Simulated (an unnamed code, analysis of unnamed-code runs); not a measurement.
**Migration in Be2C (Fm-3m): V_Be hop (3.1 Å), charge −1**

Aim: the barrier of one jump in Be2C (Fm-3m) at charge −1: V_Be hop (3.1 Å). The model is a cell of 48 host atoms with 1 Be taken out; Be is the atom that moves.

Program: the unnamed code. Level of theory: plane-wave PAW DFT, PBE; nudged elastic band between two relaxed defect structures at fixed charge in a uniform background. Results are calculated unless marked as measured.

Report form: the programs' logs are mostly left out.

### Step 1. The starting structure

The cell holds 47 atoms: 31 Be and 16 C. Its edges and angles: a = 7.497 Å, b = 7.497 Å, c = 7.497 Å, α = 109.5°, β = 109.5°, γ = 109.5°. It derives from Be2C (space group Fm-3m). Nearest the centre at fractional (0.125, 0.375, 0.250): C38 at 1.08 Å, Be2 at 1.53 Å, Be21 at 1.53 Å, Be18 at 1.53 Å, C45 at 2.42 Å, C37 at 2.42 Å, C34 at 2.42 Å, C32 at 2.42 Å. The cell carries charge −1.

The cell's shortest repeat is 7.5 Å.

### Step 2. Relaxation of the start point, charge −1

A barrier is counted from a minimum, so both ends are relaxed first. Small random displacements break the symmetry of the ideal sites, so that the defect can distort if it gains by it. The charge of −1 is set by the electron count, and a uniform background keeps the cell neutral. The cell holds an odd number of electrons, so the run is spin-polarised with the moment held at 1 μB.

qm1_M1.start/input.yaml reads:

```yaml
crystal:
  lattice:
    - [-4.32839412, 4.32839412, 4.32839412]
    - [4.32839412, -4.32839412, 4.32839412]
    - [4.32839412, 4.32839412, -4.32839412]
  atoms:
    - { symbol: Be, position: [0.0, 0.0, 0.25] }
    - { symbol: Be, position: [0.0, 0.25, 0.0] }
    - { symbol: Be, position: [0.0, 0.5, 0.75] }
    - { symbol: Be, position: [0.0, 0.75, 0.5] }
    - { symbol: Be, position: [0.25, 0.0, 0.0] }
    - { symbol: Be, position: [0.25, 0.25, 0.75] }
    - { symbol: Be, position: [0.25, 0.75, 0.25] }
    - { symbol: Be, position: [0.5, 0.0, 0.75] }
[... 35 atom lines left out ...]
    - { symbol: C, position: [0.75, 0.0, 0.25] }
    - { symbol: C, position: [0.75, 0.25, 0.0] }
    - { symbol: C, position: [0.75, 0.5, 0.75] }
    - { symbol: C, position: [0.75, 0.75, 0.5] }
total_charge: -1
basis:
  ecutwfc: 420
  xc_grid: 2
hamiltonian:
  xc: pbe
kpoints:
  mp_grid: { grid: [1, 1, 1] }
magnetization:
  spin_polarized: true
  initial_magnetization: 1
  spin_locking: { lock_magnetization: hard }
scf:
  occupations: { method: fixed }
  max_iter: 80
output:
  forces: true
relax:
  f_tol: 0.015
  max_steps: 70
  random_displacement: { amplitude: 0.03, seed: 2433 }
```

Launch:

```console
> dft run input.yaml --threads 4 --pin off --max-ram 7536MiB --backend cpu --events-out ev --progress --plain --runs-dir out
```

The job ended after 24 s (4 threads of Arm Neoverse V1, shared host; peak memory 0.54 GiB).

Step by step:

| step | energy less that of the first step (eV) | largest force component (eV/Å) |
| --- | --- | --- |
| 1 | 0.0000 | 1.8196 |
| 2 | -1.1666 | 0.7920 |
| 3 | -0.7879 | 0.9259 |
| 4 | -1.4740 | 0.1015 |
| 5 | -1.4786 | 0.0478 |
| 6 | -1.4322 | 0.2468 |
| 7 | -1.4796 | 0.0129 |
| 8 | -1.4796 | 0.0054 |
| 9 | -1.4797 | 0.0015 |

Relaxation steps 3, 6 were tried and not accepted.

The atoms that moved most (Å, from the sites as typed, ahead of the random displacement, the mean shift of all atoms taken out):

| atom | dx | dy | dz | length |
| --- | --- | --- | --- | --- |
| Be23 | -0.177 | -0.007 | 0.007 | 0.177 |
| Be26 | -0.007 | -0.177 | 0.007 | 0.177 |
| Be17 | -0.007 | -0.007 | 0.177 | 0.177 |
| Be27 | -0.006 | -0.006 | -0.134 | 0.134 |
| Be21 | 0.134 | -0.006 | 0.006 | 0.134 |
| Be18 | -0.006 | 0.134 | 0.006 | 0.134 |
| C34 | 0.062 | -0.059 | -0.062 | 0.106 |
| C43 | 0.062 | 0.062 | 0.059 | 0.106 |

Neighbours of Be2 at the end:

| atom | distance (Å) |
| --- | --- |
| C38 | 1.805 |
| C45 | 1.882 |
| C32 | 1.882 |
| C33 | 1.893 |
| Be21 | 2.143 |
| Be18 | 2.143 |
| Be22 | 2.165 |
| Be28 | 2.167 |
| Be16 | 2.190 |
| Be29 | 2.190 |

This step gave:

```
free energy                                                                                       : -6887.4114 eV
total moment                                                                                      : 1 μB
integral of the absolute spin density                                                             : 1.181 μB
spin contamination                                                                                : 0.001145
largest move from the ideal geometry of this structure, a common shift of the far atoms taken out : 0.1767 Å
```

The relaxation gained 1.480 eV and ended with a largest force component of 0.0015 eV/Å.

### Step 3. Relaxation of the end point, charge −1

The end point is relaxed in the same cell and settings, so that the two energies compare.

qm1_M1.end/input.yaml reads:

```yaml
crystal:
  lattice:
    - [-4.32839412, 4.32839412, 4.32839412]
    - [4.32839412, -4.32839412, 4.32839412]
    - [4.32839412, 4.32839412, -4.32839412]
  atoms:
    - { symbol: Be, position: [0.0, 0.0, 0.25] }
    - { symbol: Be, position: [0.25, 0.5, 0.5] }
[... 7 atom lines left out ...]
    - { symbol: Be, position: [0.5, 0.5, 0.25] }
[... 7 atom lines left out ...]
    - { symbol: Be, position: [0.0, 0.5, 0.25] }
[... 2 atom lines left out ...]
    - { symbol: Be, position: [0.25, 0.25, 0.25] }
    - { symbol: Be, position: [0.25, 0.5, 0.0] }
[... 4 atom lines left out ...]
    - { symbol: Be, position: [0.5, 0.75, 0.5] }
    - { symbol: Be, position: [0.75, 0.0, 0.0] }
[... 3 atom lines left out ...]
    - { symbol: C, position: [0.0, 0.0, 0.0] }
[... 1 atom line left out ...]
    - { symbol: C, position: [0.0, 0.5, 0.5] }
[... 2 atom lines left out ...]
    - { symbol: C, position: [0.25, 0.25, 0.5] }
    - { symbol: C, position: [0.25, 0.5, 0.25] }
[... 6 atom lines left out ...]
    - { symbol: C, position: [0.75, 0.25, 0.0] }
[... 1 atom line left out ...]
    - { symbol: C, position: [0.75, 0.75, 0.5] }
total_charge: -1
basis:
  ecutwfc: 420
  xc_grid: 2
hamiltonian:
  xc: pbe
kpoints:
  mp_grid: { grid: [1, 1, 1] }
magnetization:
  spin_polarized: true
  initial_magnetization: 1
  spin_locking: { lock_magnetization: hard }
scf:
  occupations: { method: fixed }
  max_iter: 80
output:
  forces: true
relax:
  f_tol: 0.015
  max_steps: 70
  random_displacement: { amplitude: 0.03, seed: 2433 }
```

It took 20 s on 4 threads; peak memory 0.54 GiB.

The steps of the relaxation:

| step | energy less that of the first step (eV) | largest force component (eV/Å) |
| --- | --- | --- |
| 1 | 0.0000 | 2.0961 |
| 2 | -1.2185 | 1.0189 |
| 3 | -1.0205 | 0.8196 |
| 4 | -1.5940 | 0.1993 |
| 5 | -1.5908 | 0.1181 |
| 6 | -1.6057 | 0.0336 |
| 7 | -1.6061 | 0.0113 |
| 8 | -1.6062 | 0.0040 |

Relaxation steps 3, 5 were tried and not accepted.

The atoms that moved most (Å, from the sites as typed, ahead of the random displacement, the mean shift of all atoms taken out):

| atom | dx | dy | dz | length |
| --- | --- | --- | --- | --- |
| Be21 | -0.007 | -0.177 | 0.007 | 0.177 |
| Be28 | -0.007 | -0.008 | 0.177 | 0.177 |
| Be18 | -0.177 | -0.008 | 0.008 | 0.177 |
| Be16 | 0.134 | -0.006 | 0.006 | 0.135 |
| Be22 | -0.006 | -0.006 | -0.134 | 0.135 |
| Be29 | -0.006 | 0.134 | 0.006 | 0.134 |
| C32 | -0.059 | 0.062 | -0.062 | 0.106 |
| C38 | 0.062 | 0.062 | 0.059 | 0.106 |

Neighbours of Be2 at the end:

| atom | distance (Å) |
| --- | --- |
| C38 | 1.820 |
| C43 | 1.878 |
| C37 | 1.883 |
| C34 | 1.883 |
| Be26 | 2.160 |
| Be23 | 2.160 |
| Be27 | 2.161 |
| Be17 | 2.166 |
| Be21 | 2.176 |
| Be18 | 2.176 |

This step gave:

```yaml
free_energy: -6887.4114 eV
total_moment: 1 μB
integral_of_the_absolute_spin_density: 1.181 μB
spin_contamination: 0.001145
largest_move_from_the_ideal_geometry_of_this_structure_a_common_shift_of_the_far_atoms_taken_out: 0.1899 Å
```

The relaxation gained 1.606 eV and ended with a largest force component of 0.0040 eV/Å. The end lies within 1 meV of the start.

### Step 4. Nudged elastic band, charge −1

3 movable images are laid between the ends on straight lines. Each image feels the true force across the path and a spring force along it. The highest image is set to climb to the top of the path.

This step: plane-wave PAW DFT, PBE; nudged elastic band between two relaxed defect structures at fixed charge in a uniform background.

qm1_M1.neb/input.yaml reads:

```yaml
crystal:
  lattice:
    - [-4.32839412, 4.32839412, 4.32839412]
    - [4.32839412, -4.32839412, 4.32839412]
    - [4.32839412, 4.32839412, -4.32839412]
  atoms:
    - { symbol: Be, position: [0.00493809, 0.00190646, 0.25709444] }
    - { symbol: Be, position: [0.00502896, 0.25480882, 0.0043117] }
    - { symbol: Be, position: [-0.0029169, 0.49966598, 0.74659289] }
    - { symbol: Be, position: [-0.00293077, 0.74461641, 0.50204001] }
    - { symbol: Be, position: [0.24988931, -0.00021389, 0.00184399] }
    - { symbol: Be, position: [0.24989209, 0.24685473, 0.74658939] }
    - { symbol: Be, position: [0.24989161, 0.74451985, 0.24916412] }
    - { symbol: Be, position: [0.50270711, -0.00256764, 0.75485937] }
    - { symbol: Be, position: [0.49484036, 0.24685502, 0.50204577] }
    - { symbol: Be, position: [0.49474776, 0.49966743, 0.2491704] }
    - { symbol: Be, position: [0.50269017, 0.7524737, -0.00060247] }
    - { symbol: Be, position: [0.74975431, -0.00047514, 0.501715] }
    - { symbol: Be, position: [0.75212495, 0.25470454, 0.25708319] }
    - { symbol: Be, position: [0.75002775, 0.49966104, 0.00185131] }
    - { symbol: Be, position: [0.74765242, 0.75246916, 0.75484674] }
    - { symbol: Be, position: [0.00016024, -0.00030144, 0.74870452] }
    - { symbol: Be, position: [0.01943002, 0.26921871, 0.49837299] }
    - { symbol: Be, position: [0.01606984, 0.49967355, 0.26482481] }
    - { symbol: Be, position: [-0.00036045, 0.74939761, -0.00156789] }
    - { symbol: Be, position: [0.24988869, -0.00412815, 0.49836823] }
    - { symbol: Be, position: [0.2498912, 0.26584658, 0.26481931] }
    - { symbol: Be, position: [0.2498924, 0.49967112, -0.00588959] }
    - { symbol: Be, position: [0.2498873, 0.73012103, 0.72881029] }
    - { symbol: Be, position: [0.50013935, -0.00035101, 0.24868467] }
    - { symbol: Be, position: [0.49962032, 0.24942609, -0.00156578] }
    - { symbol: Be, position: [0.48034079, 0.49967225, 0.72882552] }
    - { symbol: Be, position: [0.48369646, 0.73348129, 0.49863962] }
    - { symbol: Be, position: [0.75368158, 0.00345966, 0.00215909] }
    - { symbol: Be, position: [0.74991276, 0.24993333, 0.74869639] }
    - { symbol: Be, position: [0.74609323, 0.49966556, 0.49836464] }
    - { symbol: Be, position: [0.7498629, 0.7499099, 0.24867052] }
    - { symbol: C, position: [0.00181052, 0.00231612, 0.00327226] }
    - { symbol: C, position: [0.00088981, 0.25066664, 0.74910104] }
    - { symbol: C, position: [-0.01414695, 0.49966396, 0.50039001] }
    - { symbol: C, position: [0.00061547, 0.74773876, 0.25134908] }
    - { symbol: C, position: [0.24989038, -0.00297566, 0.74851869] }
    - { symbol: C, position: [0.24988861, 0.23563383, 0.50039369] }
    - { symbol: C, position: [0.24988933, 0.49966846, 0.23593445] }
    - { symbol: C, position: [0.24989087, 0.74866012, -0.00190294] }
    - { symbol: C, position: [0.49915872, -0.00298801, 0.50062228] }
    - { symbol: C, position: [0.49796514, 0.25038974, 0.25134451] }
    - { symbol: C, position: [0.49888945, 0.49966346, -0.00190277] }
    - { symbol: C, position: [0.51391562, 0.76369912, 0.76442579] }
    - { symbol: C, position: [0.75251402, 0.00229009, 0.2511493] }
    - { symbol: C, position: [0.75254323, 0.251588, 0.00326978] }
    - { symbol: C, position: [0.74726183, 0.49966028, 0.74852668] }
    - { symbol: C, position: [0.74723342, 0.74893449, 0.50061624] }
total_charge: -1
basis:
  ecutwfc: 420
  xc_grid: 2
hamiltonian:
  xc: pbe
kpoints:
  mp_grid: { grid: [1, 1, 1] }
magnetization:
  spin_polarized: true
  initial_magnetization: 1
  spin_locking: { lock_magnetization: hard }
scf:
  occupations: { method: fixed }
  max_iter: 80
output:
  forces: true
neb:
  images: 3
  f_tol: 0.03
  climbing: true
  initial_path: linear
  max_iterations: 45
  order_check: false
  final_atoms:
    - { symbol: Be, position: [-0.0012709, -0.00422825, 0.2438438] }
    - { symbol: Be, position: [0.25155186, 0.50140267, 0.49666718] }
[... 4 atom lines left out ...]
    - { symbol: Be, position: [0.25154429, 0.74637195, 0.25212199] }
[... 2 atom lines left out ...]
    - { symbol: Be, position: [0.49649309, 0.50138788, 0.25211532] }
[... 6 atom lines left out ...]
    - { symbol: Be, position: [-0.00129948, 0.24858492, 0.49137079] }
    - { symbol: Be, position: [-0.00127153, 0.47907984, 0.22605646] }
[... 2 atom lines left out ...]
    - { symbol: Be, position: [0.22913861, 0.2485955, 0.22600423] }
[... 5 atom lines left out ...]
    - { symbol: Be, position: [0.5025012, 0.75239981, 0.49943688] }
[... 4 atom lines left out ...]
    - { symbol: C, position: [-0.00127267, -0.015446, -0.00235178] }
[... 1 atom line left out ...]
    - { symbol: C, position: [-0.00128048, 0.4975871, 0.49536636] }
[... 2 atom lines left out ...]
    - { symbol: C, position: [0.24771188, 0.24858592, 0.49535816] }
    - { symbol: C, position: [0.26275928, 0.51263378, 0.26167658] }
[... 6 atom lines left out ...]
    - { symbol: C, position: [0.73469736, 0.24859072, -0.00235897] }
[... 1 atom line left out ...]
    - { symbol: C, position: [0.75063587, 0.75125381, 0.50053026] }
```

It took 2.1 min on 4 threads; peak memory 1.1 GiB; 6.4 min of CPU time.

Images along the path:

| image | path (Å) | energy (eV) | Be2: x, y, z (Å) |
| --- | --- | --- | --- |
| 0 | 0.000 | 0.0000 | 1.100, -1.062, 1.106 |
| 1 | 0.910 | 1.5361 | 1.585, -0.577, 0.689 |
| 2 | 1.819 | 2.8966 | 2.159, -0.004, 0.399 |
| 3 | 2.744 | 1.4936 | 2.741, 0.578, 0.699 |
| 4 | 3.668 | 0.0000 | 3.231, 1.068, 1.109 |

This step gave:

* free energy: -6884.5149 eV
* total moment: 1 μB
* integral of the absolute spin density: 1.203 μB
* spin contamination: 0.001309
* barrier forward: 2.897 eV
* barrier backward: 2.897 eV
* end less start: 1.03e-5 eV
* hop length: 3.014 Å

Track of the atom that was set to move:

| image | x (Å) | y (Å) | z (Å) | nearest neighbour | distance (Å) |
| --- | --- | --- | --- | --- | --- |
| 0 | 1.1 | -1.062 | 1.106 | C | 1.805 |
| 1 | 1.585 | -0.577 | 0.689 | C | 1.702 |
| 2 | 2.159 | -0.004 | 0.399 | C | 1.8 |
| 3 | 2.741 | 0.578 | 0.699 | C | 1.702 |
| 4 | 3.231 | 1.068 | 1.109 | C | 1.82 |

The band met its tolerance of 0.03 eV/Å after 10 iterations, with image 2 on top (the start counts as 0). Be2, which moves farthest between the ends, has 4 C at 1.81 to 1.89 Å nearest at the start and 1 C at 1.80 Å and 2 Be at 1.84 Å at the top.

(Part 1 of 2 ends here.)

[Logs are printed without paths, hosts, clocks, repeated set-up lines and the standing remarks that a program may print on its own settings, such as how far it seeks lower states.]

[Hosts, paths, dates, database ids (printed as entryN), source tags and the programs' standing remarks are cut or masked in the printed files.]
